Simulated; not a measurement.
# CrO2 (P4_2/mnm): relaxation for a chemical potential

Wanted: CrO2 (P4_2/mnm) at rest, in the settings of the defect cells.

Calculated with an electronic-structure code; plane-wave PAW DFT, r2SCAN; relaxation of a reference phase for chemical potentials; PAW set soft_1.

The experiments to compare with:

For CrO2, rutile (micro rod powder annealed at 395 C in sealed tube), “Spin-dependent Transport Properties of CrO2 Micro Rod” (2014, pmc:6223964) gives, by powder XRD, Rietveld refinement: lattice constant a (a = b, tetragonal cell) 4.423 Å; lattice constant c (c, tetragonal cell) 2.918 Å.

### 1. Set-up

The structure is tetragonal, space group P4_2/mnm (No. 136). Conventional cell: a = 4.409 Å, b = 4.409 Å, c = 2.914 Å, α = 90.00°, β = 90.00°, γ = 90.00°. Nearest to Cr lie 6 O at 1.89 to 1.91 Å. O has 3 Cr at 1.89 to 1.91 Å nearest. Farther neighbours and most contacts between anions are not listed.

### 2. Reference phase

Cell and atoms are relaxed together, until forces and stress fall under their thresholds.

r2scan/input.yaml reads:

```yaml
crystal:
  lattice:
    - [4.4091918, 0.0, 0.0]
    - [0.0, 4.4091918, 0.0]
    - [0.0, 0.0, 2.9138885]
  atoms:
    - { symbol: Cr, position: [0.0, 0.0, 0.5], spin: 3.0 }
    - { symbol: Cr, position: [0.5, 0.5, 0.0], spin: 3.0 }
    - { symbol: O, position: [0.19725701, 0.19725701, 0.0] }
    - { symbol: O, position: [0.30274299, 0.69725701, 0.5] }
    - { symbol: O, position: [0.80274299, 0.80274299, 0.0] }
    - { symbol: O, position: [0.69725701, 0.30274299, 0.5] }
magnetization:
  spin_polarized: true
basis:
  ecutwfc: 500
  xc_grid: 2
hamiltonian:
  xc: r2scan
  pseudopotentials: { kind: paw, paw: { folder: soft_1 } }
kpoints:
  mp_grid: { grid: [9, 9, 13] }
scf:
  occupations: { method: fermi_dirac, width: 0.05 }
  max_iter: 150
output:
  forces: true
  stress: true
relax:
  f_tol: 0.01
  max_steps: 60
  cell: {}
checkpoint:
  write: "../r2scan.run"
  compress: false
  write_wavefunctions: false
  write_every: 100000
```

Launch:

```bash
$ dft run input.yaml --threads 4 --pin off --max-ram 6594MiB --backend cpu --events-out ev --progress --plain --runs-dir out
```

Numbers of over 12 decimals in the logs are rounded to 6 here.

The log of the run:

```text
[... repeated set-up lines and file paths are left out, and long positions are rounded to six places ...]
Engine: dft, aarch64-unknown-linux-gnu
Pseudopotentials: kind: paw
Pseudopotential: Cr, paw, valence charge 14, recommended cutoff 500 eV (meta_gga), soft_1/Cr.paw
Pseudopotential: O, paw, valence charge 6, recommended cutoff 500 eV (meta_gga), soft_1/O.paw
Functional definition: r2SCAN
  parameter k0 = 0.174
  parameter k1 = 0.065
  parameter a1 = 4.9479
  exchange = r2scan_x(k0 = k0, k1 = k1, a1 = a1)
  correlation = r2scan_c
Crystal: 6 atoms, lattice volume = 56.649 Å³
Basis set: ecut = 500 eV, 1431 PW (Γ), exchange–correlation on 72×72×48 points (8 copies of the dense FFT grid, shifted against one another)
Bands: 35, of which v1, the nominal top of the filled ones, is band 26 counted from 1 (25 counted from 0)
Symmetry: 16 space group operations
Space group: P42/mnm (ITA 136), of the structure as read, at distance tolerance 3.8e-5 Å
Magnetic group: BNS 136.495 (UNI 1155), of the structure as read, at distance tolerance 3.8e-5 Å
k-points: 105 of 1053
Non-local potential: Cr, projectors of the file, l = 0: 3, l = 1: 2, l = 2: 3, l = 3: 1
Non-local potential: O, projectors of the file, l = 0: 2, l = 1: 2, l = 2: 1
PAW form: soft (Blöchl's): semilocal exchange-correlation on the pseudo side does not see the compensation charge
PAW frozen core: Cr, regenerated for the run's functional (the file was generated under x = pbe(κ = 0.804, μ = 0.219515), c = pbe(β = 0.066725))
PAW frozen core: O, regenerated for the run's functional (the file was generated under x = pbe(κ = 0.804, μ = 0.219515), c = pbe(β = 0.066725))
PAW one-centre angular grid: Cr, 590 points (default); XC on 160 Gauss nodes
PAW one-centre angular grid: O, 302 points (default); XC on 160 Gauss nodes
Initial density: superposition of atomic densities (chi_scale 0.1, normalization cell, long waves kept (reshape's long-wave potential 0.00 eV rms))
Starting moments: Σ|m| = 6 μB on 2 of 6 sites
Initial wavefunctions: pseudopotential atomic-orbital guess
Functional: x = r2scan, c = r2scan; τ floored in thin density (d = 2e-4 eV/Å³)
SCF iter   1: F=—  HF=-9041.279241 eV  |F-HF|=—  |Δ(HF+E_count)|=         —  Δρ=5.35e-2 (↑5.16e-2 ↓5.35e-2)  dr2=3.44e0  dr2_τ=1.51e-1  dr2_m=5.51e-1  M=4.000 μB ∫|m|=5.247 μB  β_m=0.90  ethr=3.10e-3  ⟨swp⟩=5.6  Hψ=24611  notcnv=0  defer=18
Mixer restart at iter 1: flushing history
preconditioner: auto → Kerker (q_TF=auto, 2.690 Å⁻¹)  [metal: Δε(μ)=0.008 eV  Ē_g=11.725 eV  σ=0.050 eV  W_gap=0.04  n_scr=18 (ndim 8)  ℏωp=29.6 eV  f_vac=0.000  D(μ)=1.71/eV (n_scr^D=10)]
spin=Collinear: Kerker preconditioning applied to the charge; magnetization (m = ρ↑ − ρ↓) channel mixes plain (no charge-response kernel on spin).
SCF iter   2: F=—  HF=-9042.140149 eV  |F-HF|=—  |Δ(HF+E_count)|=   8.61e-1  Δρ=2.86e-2 (↑2.86e-2 ↓2.68e-2)  dr2=1.29e0  dr2_τ=1.11e-2  dr2_m=2.69e-2  M=4.000 μB ∫|m|=5.247 μB  β_m=0.85  ethr=3.10e-3  ⟨swp⟩=2.5  Hψ=16170  notcnv=0  defer=209  κ⁻¹=1.0e0(r=1)
SCF iter   3: F=—  HF=-9042.315378 eV  |F-HF|=—  |Δ(HF+E_count)|=   1.75e-1  Δρ=1.55e-2 (↑1.52e-2 ↓1.55e-2)  dr2=2.87e-1  dr2_τ=5.79e-3  dr2_m=5.04e-3  M=4.000 μB ∫|m|=5.202 μB  β_m=1.00  ethr=2.48e-3  ⟨swp⟩=2.5  Hψ=12628  notcnv=0  defer=212  κ⁻¹=9.4e-2(r=2)
SCF iter   4: F=—  HF=-9042.428909 eV  |F-HF|=—  |Δ(HF+E_count)|=         —  Δρ=9.07e-3 (↑8.01e-3 ↓9.07e-3)  dr2=5.73e-2  dr2_τ=2.48e-3  dr2_m=1.95e-3  M=4.000 μB ∫|m|=5.091 μB  β_m=1.00  ethr=5.52e-4  ⟨swp⟩=2.4  Hψ=12272  notcnv=0  defer=209
Mixer restart at iter 4: flushing history
SCF iter   5: F=—  HF=-9042.434531 eV  |F-HF|=—  |Δ(HF+E_count)|=   5.62e-3  Δρ=6.14e-3 (↑6.00e-3 ↓6.14e-3)  dr2=3.51e-2  dr2_τ=1.15e-3  dr2_m=2.39e-4  M=4.000 μB ∫|m|=5.064 μB  β_m=1.00  ethr=1.10e-4  ⟨swp⟩=2.0  Hψ=9624  notcnv=0  defer=209  κ⁻¹=1.0e0(r=1)
SCF iter   6: F=—  HF=-9042.444427 eV  |F-HF|=—  |Δ(HF+E_count)|=   9.90e-3  Δρ=3.05e-3 (↑2.88e-3 ↓3.05e-3)  dr2=1.38e-2  dr2_τ=2.06e-4  dr2_m=8.08e-5  M=4.000 μB ∫|m|=5.043 μB  β_m=1.00  ethr=6.75e-5  ⟨swp⟩=2.0  Hψ=8960  notcnv=0  defer=210  κ⁻¹=4.4e-2(r=2)
SCF iter   7: F=—  HF=-9042.447099 eV  |F-HF|=—  |Δ(HF+E_count)|=   2.67e-3  Δρ=5.60e-4 (↑5.60e-4 ↓5.03e-4)  dr2=4.83e-4  dr2_τ=7.74e-6  dr2_m=1.23e-5  M=4.000 μB ∫|m|=5.062 μB  β_m=1.00  ethr=2.65e-5  ⟨swp⟩=2.0  Hψ=13255  notcnv=0  defer=210  κ⁻¹=3.2e-3(r=3)
SCF iter   8: F=—  HF=-9042.447532 eV  |F-HF|=—  |Δ(HF+E_count)|=   4.33e-4  Δρ=4.85e-4 (↑4.85e-4 ↓4.23e-4)  dr2=3.74e-4  dr2_τ=4.56e-6  dr2_m=2.87e-6  M=4.000 μB ∫|m|=5.064 μB  β_m=1.00  ethr=9.28e-7  ⟨swp⟩=1.4  Hψ=9446  notcnv=0  defer=210  κ⁻¹=1.3e-3(r=4)
SCF iter   9: F=—  HF=-9042.448269 eV  |F-HF|=—  |Δ(HF+E_count)|=   7.37e-4  Δρ=3.00e-4 (↑3.00e-4 ↓2.83e-4)  dr2=2.20e-4  dr2_τ=1.78e-6  dr2_m=9.00e-7  M=4.000 μB ∫|m|=5.064 μB  β_m=1.00  ethr=7.20e-7  ⟨swp⟩=2.5  Hψ=12539  notcnv=0  defer=210  κ⁻¹=8.1e-4(r=5)
SCF iter  10: F=—  HF=-9042.448296 eV  |F-HF|=—  |Δ(HF+E_count)|=   2.68e-5  Δρ=1.82e-4 (↑1.78e-4 ↓1.82e-4)  dr2=4.89e-5  dr2_τ=9.16e-7  dr2_m=3.39e-7  M=4.000 μB ∫|m|=5.062 μB  β_m=1.00  ethr=4.23e-7  ⟨swp⟩=2.0  Hψ=12772  notcnv=0  defer=210  κ⁻¹=8.1e-5(r=6)
SCF iter  11: F=—  HF=-9042.448377 eV  |F-HF|=—  |Δ(HF+E_count)|=   8.12e-5  Δρ=1.08e-4 (↑1.08e-4 ↓9.10e-5)  dr2=9.91e-6  dr2_τ=2.61e-7  dr2_m=6.96e-7  M=4.000 μB ∫|m|=5.062 μB  β_m=1.00  ethr=9.39e-8  ⟨swp⟩=2.0  Hψ=12592  notcnv=0  defer=210  κ⁻¹=1.7e-5(r=7)
SCF iter  12: F=—  HF=-9042.448449 eV  |F-HF|=—  |Δ(HF+E_count)|=   7.16e-5  Δρ=5.67e-5 (↑5.67e-5 ↓2.97e-5)  dr2=2.55e-6  dr2_τ=7.19e-8  dr2_m=2.00e-7  M=4.000 μB ∫|m|=5.062 μB  β_m=1.00  ethr=1.91e-8  ⟨swp⟩=2.0  Hψ=12834  notcnv=0  defer=210  κ⁻¹=6.0e-6(r=8)
SCF iter  13: F=—  HF=-9042.448454 eV  |F-HF|=—  |Δ(HF+E_count)|=   5.13e-6  Δρ=3.28e-5 (↑3.28e-5 ↓2.11e-5)  dr2=9.75e-7  dr2_τ=2.85e-8  dr2_m=7.18e-8  M=4.000 μB ∫|m|=5.061 μB  β_m=1.00  ethr=4.90e-9  ⟨swp⟩=2.0  Hψ=10412  notcnv=0  defer=210  κ⁻¹=2.2e-6(r=8)
SCF iter  14: F=—  HF=-9042.448455 eV  |F-HF|=—  |Δ(HF+E_count)|=   5.67e-7  Δρ=1.30e-5 (↑1.30e-5 ↓1.28e-5)  dr2=2.58e-7  dr2_τ=5.44e-9  dr2_m=2.11e-9  M=4.000 μB ∫|m|=5.061 μB  β_m=1.00  ethr=1.87e-9  ⟨swp⟩=2.0  Hψ=10709  notcnv=0  defer=210  κ⁻¹=2.6e-6(r=8)
SCF iter  15: F=-9042.448455 eV  HF=-9042.448455 eV  |F-HF|=3.59e-8  |Δ(HF+E_count)|=   3.32e-8  Δρ=8.64e-6 (↑8.64e-6 ↓4.79e-6)  dr2=3.96e-8  dr2_τ=1.38e-9  dr2_m=1.41e-8  M=4.000 μB ∫|m|=5.061 μB  ethr=1.92e-10  ⟨swp⟩=2.1  Hψ=25244  notcnv=0
SCF 1 converged in 15 iterations: F = -9042.448455 eV  dr2 = 3.96e-8
  greatest PAW one-centre occupation: 1.001 electrons in one spin orbital (limit 2), on the Cr atom at site 1 (counted from 0), in its partial waves of l = 0
relax step   1: F+E_penalty+E_count = -9042.44845464 eV  Δ(F+E_penalty+E_count) = +0.000e0 eV  max|allowed force component| = 7.534e-3 eV/Å  Δτ_max = 0.0000 Å  P = -0.552 GPa  Ω = 56.649 Å³  (15 SCF iters, dr2 threshold 1.00e-7 eV, accepted)
[... the SCF cycles and remarks between the steps are left out from here to the last step ...]
relax step   2: F+E_penalty+E_count = -9042.44873484 eV  Δ(F+E_penalty+E_count) = -2.802e-4 eV  max|allowed force component| = 3.669e-4 eV/Å  Δτ_max = 0.0004 Å  P = -0.226 GPa  Ω = 56.576 Å³  energy of the carried Pulay correction = +8.688e-5 eV  (8 SCF iters, dr2 threshold 6.00e-7 eV, accepted)
relax step   3: F+E_penalty+E_count = -9042.44883008 eV  Δ(F+E_penalty+E_count) = -9.524e-5 eV  max|allowed force component| = 7.140e-4 eV/Å  Δτ_max = 0.0000 Å  P = -0.001 GPa  Ω = 56.526 Å³  energy of the carried Pulay correction = +1.467e-4 eV  (8 SCF iters, dr2 threshold 1.37e-7 eV, accepted)
Initial wavefunctions: pseudopotential atomic-orbital guess (no wavefunctions were taken with the density)
iter 1 solved again at ethr=4.75e-8 eV; its pass at ethr=3.10e-3 eV (dr2=2.47e-5 eV) is discarded
SCF iter   1: F=—  HF=-9042.448689 eV  |F-HF|=—  |Δ(HF+E_count)|=         —  Δρ=9.76e-6 (↑9.76e-6 ↓8.57e-6)  dr2=4.50e-8  dr2_τ=6.46e-9  dr2_m=2.72e-9  M=4.000 μB ∫|m|=5.052 μB  β_m=1.00  ethr=4.75e-8  ⟨swp⟩=3.6  Hψ=45970  notcnv=0
SCF iter   2: F=—  HF=-9042.448690 eV  |F-HF|=—  |Δ(HF+E_count)|=   4.17e-7  Δρ=3.83e-6 (↑3.29e-6 ↓3.83e-6)  dr2=1.01e-8  dr2_τ=1.82e-9  dr2_m=3.65e-10  M=4.000 μB ∫|m|=5.052 μB  β_m=1.00  ethr=8.66e-11  ⟨swp⟩=3.1  Hψ=14189  notcnv=0  κ⁻¹=1.0e0(r=1)
SCF iter   3: F=—  HF=-9042.448690 eV  |F-HF|=—  |Δ(HF+E_count)|=   3.92e-9  Δρ=2.48e-6 (↑2.32e-6 ↓2.48e-6)  dr2=2.39e-9  dr2_τ=3.92e-10  dr2_m=2.31e-10  M=4.000 μB ∫|m|=5.052 μB  β_m=1.00  ethr=1.94e-11  ⟨swp⟩=1.5  Hψ=7729  notcnv=0  κ⁻¹=7.8e-2(r=2)
SCF iter   4: F=—  HF=-9042.448690 eV  |F-HF|=—  |Δ(HF+E_count)|=   8.65e-9  Δρ=1.58e-6 (↑1.58e-6 ↓1.44e-6)  dr2=8.54e-10  dr2_τ=1.76e-10  dr2_m=4.49e-11  M=4.000 μB ∫|m|=5.052 μB  β_m=1.00  ethr=4.60e-12  ⟨swp⟩=2.0  Hψ=10015  notcnv=0  κ⁻¹=6.3e-3(r=3)
SCF iter   5: F=—  HF=-9042.448690 eV  |F-HF|=—  |Δ(HF+E_count)|=   8.41e-9  Δρ=9.55e-7 (↑9.55e-7 ↓8.95e-7)  dr2=3.84e-10  dr2_τ=6.44e-11  dr2_m=5.69e-12  M=4.000 μB ∫|m|=5.052 μB  β_m=1.00  ethr=1.64e-12  ⟨swp⟩=2.0  Hψ=12615  notcnv=0  κ⁻¹=6.3e-4(r=4)
SCF iter   6: F=—  HF=-9042.448690 eV  |F-HF|=—  |Δ(HF+E_count)|=   8.79e-9  Δρ=3.79e-7 (↑3.79e-7 ↓3.27e-7)  dr2=1.94e-10  dr2_τ=6.43e-12  dr2_m=1.61e-12  M=4.000 μB ∫|m|=5.052 μB  β_m=1.00  ethr=1.00e-12  ⟨swp⟩=2.0  Hψ=12880  notcnv=0  κ⁻¹=1.3e-4(r=5)
SCF iter   7: F=—  HF=-9042.448690 eV  |F-HF|=—  |Δ(HF+E_count)|=   2.62e-9  Δρ=2.24e-7 (↑2.24e-7 ↓1.79e-7)  dr2=6.14e-11  dr2_τ=1.54e-12  dr2_m=2.64e-12  M=4.000 μB ∫|m|=5.052 μB  β_m=1.00  ethr=1.00e-12  ⟨swp⟩=2.0  Hψ=12363  notcnv=0  κ⁻¹=5.1e-5(r=6)
SCF iter   8: F=—  HF=-9042.448690 eV  |F-HF|=—  |Δ(HF+E_count)|=   1.17e-9  Δρ=7.43e-8 (↑7.43e-8 ↓5.08e-8)  dr2=6.32e-12  dr2_τ=1.19e-13  dr2_m=1.79e-13  M=4.000 μB ∫|m|=5.052 μB  β_m=1.00  ethr=1.00e-12  ⟨swp⟩=2.1  Hψ=12150  notcnv=0  κ⁻¹=8.9e-6(r=7)
SCF iter   9: F=—  HF=-9042.448690 eV  |F-HF|=—  |Δ(HF+E_count)|=  4.37e-11  Δρ=2.28e-8 (↑2.28e-8 ↓1.92e-8)  dr2=4.92e-13  dr2_τ=1.23e-14  dr2_m=7.97e-15  M=4.000 μB ∫|m|=5.052 μB  β_m=1.00  ethr=1.00e-12  ⟨swp⟩=1.0  Hψ=7350  notcnv=0  κ⁻¹=4.1e-6(r=8)
SCF iter  10: F=-9042.448690 eV  HF=-9042.448690 eV  |F-HF|=1.27e-11  |Δ(HF+E_count)|=  1.46e-11  Δρ=1.07e-7 (↑1.07e-7 ↓6.74e-8)  dr2=1.79e-11  dr2_τ=1.72e-13  dr2_m=2.32e-13  M=4.000 μB ∫|m|=5.052 μB  ethr=1.00e-12  ⟨swp⟩=2.0  Hψ=18215  notcnv=0
SCF 4 converged in 10 iterations: F = -9042.448690 eV  dr2 = 1.79e-11
relax step   4: F+E_penalty+E_count = -9042.44868971 eV  Δ(F+E_penalty+E_count) = +1.404e-4 eV  max|allowed force component| = 7.190e-4 eV/Å  Δτ_max = 0.0000 Å  P = -0.000 GPa  Ω = 56.526 Å³  stress off target by 2.23e-3 GPa  SCF on the basis re-selected at this cell (its energy is not comparable with the rows above)  (10 SCF iters)
basis re-selected at this cell: Δ(F+E_penalty+E_count) = +1.404e-4 eV, ΔP = +0.001 GPa vs the last step (what re-selecting the basis moved, of the pressure what is left beyond the Pulay correction that the steps carried, after the strain that the cell walked [...]
an SCF from antiferromagnetic starting moments (-3.00, 3.00, 0.00, 0.00, 0.00, 0.00 Bohr magnetons, atom by atom) was not made, so that it is not known whether that order lies lower: the deck asks for what bars it, or types moments that do [...]
SCF converged after 10 iterations
Stability not checked: this state was not tested for a lower state beside it, because the mixer in use, unlike msr1, does not test its closes by its own steps (another_mixer; see scf.mixing.algorithm and scf.lower_state_search)
Magnetization: 4.0000 μB (28.0000 up, 24.0000 down)
Absolute magnetization: 5.0521 μB (∫|ρ↑−ρ↓|, with the PAW one-centre terms)
Spin contamination: 0.2062 ħ² per cell (⟨S²⟩ above its minimum at these occupations)
Per-site moments (μB) at R_I (Å): [(1.833816, 0.778093), (1.833816, 0.778093), (-0.113232, 0.778093), [... 3 left out ...]
Free energy (F): -9042.448690 eV
Harris-Foulkes:  -9042.448690 eV  (|F-HF|=1.27e-11)
Internal energy: -9042.441035 eV  (E = F + TS)
E sigma→0 (E₀):  -9042.444862 eV
Entropy (-TS):   -0.007655 eV (-1.276 meV/atom)
Fermi energy:    10.429909 eV
--- Per-component energies (eV) ---
  E_band       = -556.870415
  E_kinetic    = 1273.662544
  E_local      = -4229.827975  (includes V_loc(G=0)·N_el)
  E_nonlocal   = 292.153191
  E_hartree    = 1762.381332
  E_xc         = -506.313662
  E_vxc        = -733.992978  (∫ρ·V_xc dr)
  E_paw        = -3110.310117  (= ΣΔE_a)
  E_vpaw       = -731.392806  (= ΣTr[D̂ρ^β])
  E_aug_tail   = 0.001901  (compensation charges beyond the density's cutoff)
  E_vtau       = 47.763230  (kinetic-family band-sum trace: ∫τ·v_τ [+ j·A + Jᵃ·Aᵃ] dr)
  E_ewald      = -4523.515831
  E_core_change = -0.672418  (= ΣΔE_core)
  E_smearing   = -0.007655  (= −TS)
  E_closure    = 0.000000  (closes the sum)
  Σ components = -9042.448690   (vs F -9042.448690, Δ=0.00e0)
--- Forces (eV/Å), atoms counted from 1 ---
  atom   1  Cr     0.00000000    -0.00000000     0.00000000
  atom   2  Cr     0.00000000     0.00000000     0.00000000
  atom   3  O      0.00071899     0.00071899     0.00000000
  atom   4  O     -0.00071899     0.00071899    -0.00000000
  atom   5  O     -0.00071899    -0.00071899    -0.00000000
  atom   6  O      0.00071899    -0.00071899     0.00000000
  max |Σ_I F_I| component: 3.47e-18 eV/Å
--- Stress (GPa, compression-positive) ---
       -0.001825      -0.000000       0.000000
       -0.000000      -0.001825       0.000000
        0.000000       0.000000       0.002233
  P = ⅓ Tr σ = -0.0005 GPa (-0.005 kbar)
--- Relaxed structure (3 steps of the walk, 3 accepted, 1 SCFs on fresh bases) ---
  F+E_penalty+E_count = -9042.44868971 eV   max|allowed force component| = 7.190e-4 eV/Å   (the final SCF, on the basis selected at the relaxed cell)
  cell:  # Å, volume = 56.5260 Å³
    - [4.404934, 0, 0]
    - [0, 4.404934, 0]
    - [0, 0, 2.913193]
  atoms:
    - { symbol: Cr, position: [0, 0, 0.500000] }
    - { symbol: Cr, position: [0.5, 0.5, 0] }
    - { symbol: O, position: [0.197202, 0.197202, 0] }
    - { symbol: O, position: [0.302798, 0.697202, 0.500000] }
    - { symbol: O, position: [0.802798, 0.802798, 0] }
    - { symbol: O, position: [0.697202, 0.302798, 0.500000] }
```

Run time: 2.1 min. Hardware: 4 threads of Arm Neoverse N1, shared host; peak memory 0.76 GiB.

Little changed from the start: no atom moved by 0.005 Å and no cell edge by 0.1 %.

This step gave:

```
total moment                          : 4.000 μB
integral of the absolute spin density : 5.052 μB
site moments                          : 1.834, 1.834, -0.1132, -0.1132, -0.1132, -0.1132 μB
spin contamination                    : 0.2062
energy per atom on the program's zero : -1507.0741 eV
```

Site moment by atom:

```
atom  site moment (μB)
 Cr1              1.83
 Cr2              1.83
  O3             -0.11
  O4             -0.11
  O5             -0.11
  O6             -0.11
```

### 3. Outcome

| Item | Value |
| --- | --- |
| formation energy from Cr (bcc, antiferromagnetic) and O (O2 molecule) | -2.181 eV/atom |
| volume per atom, start and end | 9.44 and 9.42 Å³ |
| cell vectors at the end, lengths | 4.405, 4.405, 2.913 Å |
| total moment per atom | 0.67 μB |

**Reading.** The energy per atom is on the program's own zero and has a meaning only in differences between runs alike. One magnetic start was tried, so a lower magnetic order may exist.

Comparison with the measured values:

| quantity | measured | r2SCAN |
| --- | --- | --- |
| lattice constant a (Å) | 4.423 | 4.405 (-0.4 %) |
| lattice constant c (Å) | 2.918 | 2.913 (-0.2 %) |

Measured values from pmc:6223964 (2014).

How well it matches: The lattice constant a is off by -0.4 %. The lattice constant c is off by -0.2 %. The magnetic state of these runs (an ordered one) need not be that of the sample, so the match is not graded. Zero-point motion and thermal expansion are not in the computed lattice constants.

[Logs are printed without paths, hosts, clocks, repeated set-up lines and the standing remarks that a program may print on its own settings, such as how far it seeks lower states.]

[Elemental Th, Pa, Ac and Ra were run at their measured lattice, without relaxation.]

[Hosts, paths, dates, database ids (printed as entryN), source tags and the programs' standing remarks are cut or masked in the printed files.]
